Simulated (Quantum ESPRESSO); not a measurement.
# Collinear magnetic orders of Ni3Sn2S2 with Quantum ESPRESSO, part 3 of 3

A self-consistent run ends on one state, which hangs on the start. Several orders of Ni3Sn2S2 are started in Quantum ESPRESSO and their energies compared.

Quantum ESPRESSO 7.5; PBE; plane waves with GBRV 1.5 PBE potentials, no spin-orbit coupling.

So far: Set-up; Run 1, typed as ferro +++; Run 2 (ferri ++−); Run 3 (antiferro q=(0,0,1/2) +−−++−).

## (5) Run 4, typed as antiferro q=(0,1/2,1/2) +−+−−+

The cell is doubled to 14 atoms to hold this order.

The input, pw.in:

```
&CONTROL
  calculation = 'scf'
  prefix = 'pwscf'
  outdir = './tmp'
  pseudo_dir = './pseudo'
  disk_io = 'nowf'
  tprnfor = .true.
  tstress = .true.
/
&SYSTEM
  ibrav = 0
  celldm(1) = 8
  nat = 14
  ntyp = 4
  ecutwfc = 40
  ecutrho = 280
  nbnd = 115
  occupations = 'smearing'
  smearing = 'fd'
  degauss = 0.00734986
  nspin = 2
  starting_magnetization(1) = 0.0556
  starting_magnetization(2) = -0.0556
  starting_magnetization(3) = 0
  starting_magnetization(4) = 0
/
&ELECTRONS
  conv_thr = 2.8d-08
  electron_maxstep = 150
  mixing_beta = 0.3
/
ATOMIC_SPECIES
Ni1    58.6934 ni_pbe_v1.4.uspp.F.UPF
Ni2    58.6934 ni_pbe_v1.4.uspp.F.UPF
Sn    118.7100 sn_pbe_v1.4.uspp.F.UPF
S      32.0600 s_pbe_v1.4.uspp.F.UPF
CELL_PARAMETERS alat
   0.6448038326665    0.3722776663536    1.0368775865059
  -1.2896076653329    0.7445553327073    2.0737551730117
  -0.6448038326665   -0.3722776663773    2.0737551730117
ATOMIC_POSITIONS crystal
Ni1     0.0000000000    0.0000000000    0.5000000000
Ni2     0.0000000000    0.5000000000    0.5000000000
Ni1     0.5000000000    0.7500000000    0.5000000000
Ni2     0.5000000000    0.2500000000    0.5000000000
Ni2     0.5000000000    0.2500000000    0.0000000000
Ni1     0.5000000000    0.7500000000    0.0000000000
Sn      0.5000000000    0.0000000000    0.5000000000
Sn      0.5000000000    0.5000000000    0.5000000000
Sn      0.0000000000    0.0000000000    0.0000000000
Sn      0.0000000000    0.5000000000    0.0000000000
S       0.2150000000    0.0000000000    0.2150000000
S       0.2150000000    0.5000000000    0.2150000000
S       0.7850000000    0.0000000000    0.7850000000
S       0.7850000000    0.5000000000    0.7850000000
K_POINTS automatic
8 4 8 0 0 0
```

Started as:

```
$ OMP_NUM_THREADS=1 mpirun -n 4 pw.x -nk 4 -in pw.in > pw.out
```

The program printed:

```text
     [... lines left out ...]
Program PWSCF v.7.5 starts
     [... lines left out ...]
     number of atoms/cell      =           14
     [... lines left out ...]
     number of electrons       =       188.00
     number of Kohn-Sham states=          115
     kinetic-energy cutoff     =      40.0000  Ry
     charge density cutoff     =     280.0000  Ry
     scf convergence threshold =      2.8E-08
     [... lines left out ...]
      2 Sym. Ops. (no inversion) found
     [... lines left out ...]
     number of k points=    86  Fermi-Dirac smearing, width (Ry)=  0.0073
     [... lines left out ...]
     iteration # 24     ecut=    40.00 Ry     beta= 0.30
     [... lines left out ...]
     Magnetic moment per site  (integrated on atomic sphere of radius R)
     atom   1 (R=0.216)  charge= 16.1309  magn=  0.0002
     atom   2 (R=0.216)  charge= 16.1308  magn= -0.0002
     atom   3 (R=0.216)  charge= 16.1308  magn= -0.0002
     atom   4 (R=0.216)  charge= 16.1308  magn=  0.0002
     atom   5 (R=0.216)  charge= 16.1308  magn=  0.0002
     atom   6 (R=0.216)  charge= 16.1308  magn= -0.0002
     atom   7 (R=0.263)  charge= 11.4005  magn=  0.0000
     atom   8 (R=0.263)  charge= 11.4005  magn= -0.0000
     atom   9 (R=0.263)  charge= 11.4116  magn=  0.0000
     atom  10 (R=0.263)  charge= 11.4116  magn= -0.0000
     atom  11 (R=0.216)  charge=  3.5679  magn=  0.0000
     atom  12 (R=0.216)  charge=  3.5679  magn= -0.0000
     atom  13 (R=0.216)  charge=  3.5679  magn=  0.0000
     atom  14 (R=0.216)  charge=  3.5679  magn= -0.0000
     [... lines left out ...]
     the Fermi energy is    13.2385 ev
!    total energy              =   -2793.39020628 Ry
     estimated scf accuracy    <       0.00000002 Ry
     smearing contrib. (-TS)   =      -0.01819837 Ry
     [... lines left out ...]
     total magnetization       =    -0.00 Bohr mag/cell
     absolute magnetization    =     0.00 Bohr mag/cell
     convergence has been achieved in  24 iterations
     [... lines left out ...]
     Total force =     0.054081     Total SCF correction =     0.000121
     [... lines left out ...]
          total   stress  (Ry/bohr**3)                   (kbar)     P=       -5.59
     [... lines left out ...]
```

The job ended after 60 min (4 MPI ranks of Arm Neoverse V1, shared host; peak memory 3.3 GiB; 4 h of CPU time).

This step gave:

| Item | Value |
| --- | --- |
| smearing term TS | 0.2476 eV |
| pressure | -0.5592 GPa |
| magnetization | 0 μB |
| absolute magnetization | 0 μB |
| final state | non-magnetic |
| largest moment | 0 μB |

## (6) Start 5: no spin polarisation

The input, pw.in:

```
&CONTROL
  calculation = 'scf'
  prefix = 'pwscf'
  outdir = './tmp'
  pseudo_dir = './pseudo'
  disk_io = 'nowf'
  tprnfor = .true.
  tstress = .true.
/
&SYSTEM
  ibrav = 0
  celldm(1) = 8
  nat = 7
  ntyp = 3
  ecutwfc = 40
  ecutrho = 280
  nbnd = 60
  occupations = 'smearing'
  smearing = 'fd'
  degauss = 0.00734986
/
&ELECTRONS
  conv_thr = 1.4d-08
  electron_maxstep = 150
  mixing_beta = 0.3
/
ATOMIC_SPECIES
Ni     58.6934 ni_pbe_v1.4.uspp.F.UPF
Sn    118.7100 sn_pbe_v1.4.uspp.F.UPF
S      32.0600 s_pbe_v1.4.uspp.F.UPF
CELL_PARAMETERS alat
   0.6448038326665    0.3722776663536    1.0368775865059
  -0.6448038326665    0.3722776663536    1.0368775865059
   0.0000000000000   -0.7445553327309    1.0368775865059
ATOMIC_POSITIONS crystal
Ni      0.0000000000    0.5000000000    0.5000000000
Ni      0.5000000000    0.0000000000    0.5000000000
Ni      0.5000000000    0.5000000000    0.0000000000
Sn      0.5000000000    0.5000000000    0.5000000000
Sn      0.0000000000    0.0000000000    0.0000000000
S       0.2150000000    0.2150000000    0.2150000000
S       0.7850000000    0.7850000000    0.7850000000
K_POINTS automatic
8 8 8 0 0 0
```

The program printed:

```text
     [... lines left out ...]
Program PWSCF v.7.5 starts
     [... lines left out ...]
     number of atoms/cell      =            7
     [... lines left out ...]
     number of electrons       =        94.00
     number of Kohn-Sham states=           60
     kinetic-energy cutoff     =      40.0000  Ry
     charge density cutoff     =     280.0000  Ry
     scf convergence threshold =      1.4E-08
     [... lines left out ...]
     12 Sym. Ops., with inversion, found
     [... lines left out ...]
     number of k points=    65  Fermi-Dirac smearing, width (Ry)=  0.0073
     [... lines left out ...]
     iteration # 15     ecut=    40.00 Ry     beta= 0.30
     [... lines left out ...]
     the Fermi energy is    13.2385 ev
!    total energy              =   -1396.69511569 Ry
     estimated scf accuracy    <          5.5E-10 Ry
     smearing contrib. (-TS)   =      -0.00909922 Ry
     [... lines left out ...]
     convergence has been achieved in  15 iterations
     [... lines left out ...]
     Total force =     0.038234     Total SCF correction =     0.000008
     [... lines left out ...]
          total   stress  (Ry/bohr**3)                   (kbar)     P=       -5.49
     [... lines left out ...]
```

It took 2.6 min on 4 MPI ranks; peak memory 0.72 GiB; 10 min of CPU time.

Read from the output:

| Property | Result |
| --- | --- |
| smearing term TS | 0.1238 eV |
| pressure | -0.5494 GPa |
| final state | non-magnetic (no spin polarisation) |

## (7) Ranking

An order is kept where moments of 0.15 μB or more survive with the typed signs; meshes match where a doubled cell samples the same k points as the first cell.

Orders:

```
                         start   final state  typed order kept  energy over the lowest (meV a seeded atom)  largest site moment (μB)  net moment (μB a cell of the first run)  mesh matched  CPU time (s)
                     ferro +++  non-magnetic                no                                     0.05584                         0                                        0           yes          1319
                     ferri ++-  non-magnetic                no                                     0.05585                         0                                  6.91e-4           yes          3106
  antiferro q=(0,0,1/2) +--++-  non-magnetic                no                                     0.05585                         0                                        0           yes          9348
antiferro q=(0,1/2,1/2) +-+--+  non-magnetic                no                                     0.05692                         0                                        0           yes         14436
          no spin polarisation  non-magnetic                 -                                           0                         0                                        0           yes         627.5
```

## (8) Outcome

| Item | Value |
| --- | --- |
| lowest state found | non-magnetic (from ferro +++, ferri ++-, antiferro q=(0,0,1/2) +--++-, antiferro q=(0,1/2,1/2) +-+--+ and no spin polarisation) |
| largest site moment | 0 μB |

The lowest state carries no moment, and no start kept one. Only these 5 starts were compared; other wavevectors, canted and longer-period orders were not. Energies are free energies at an electronic temperature of 1160 K, which lowers moments and differences where the moments are itinerant. No Hubbard term acts here. In such compounds local and semilocal functionals without one often delocalise the d electrons, and can shrink or lose moments and miss the size, sign and order of the couplings.

[Logs and program files are shortened in this print: banners, set-up blocks, solver, clock and traceback lines can be left out without a mark of their own.]

[Logs are printed without paths, hosts, clocks, repeated set-up lines and the standing remarks that a program may print on its own settings, such as how far it seeks lower states.]

[Hosts, paths, dates, database ids (printed as entryN), source tags and the programs' standing remarks are cut or masked in the printed files.]

[Where a cell is said to come from a database of computed structures, the database is the Materials Project.]
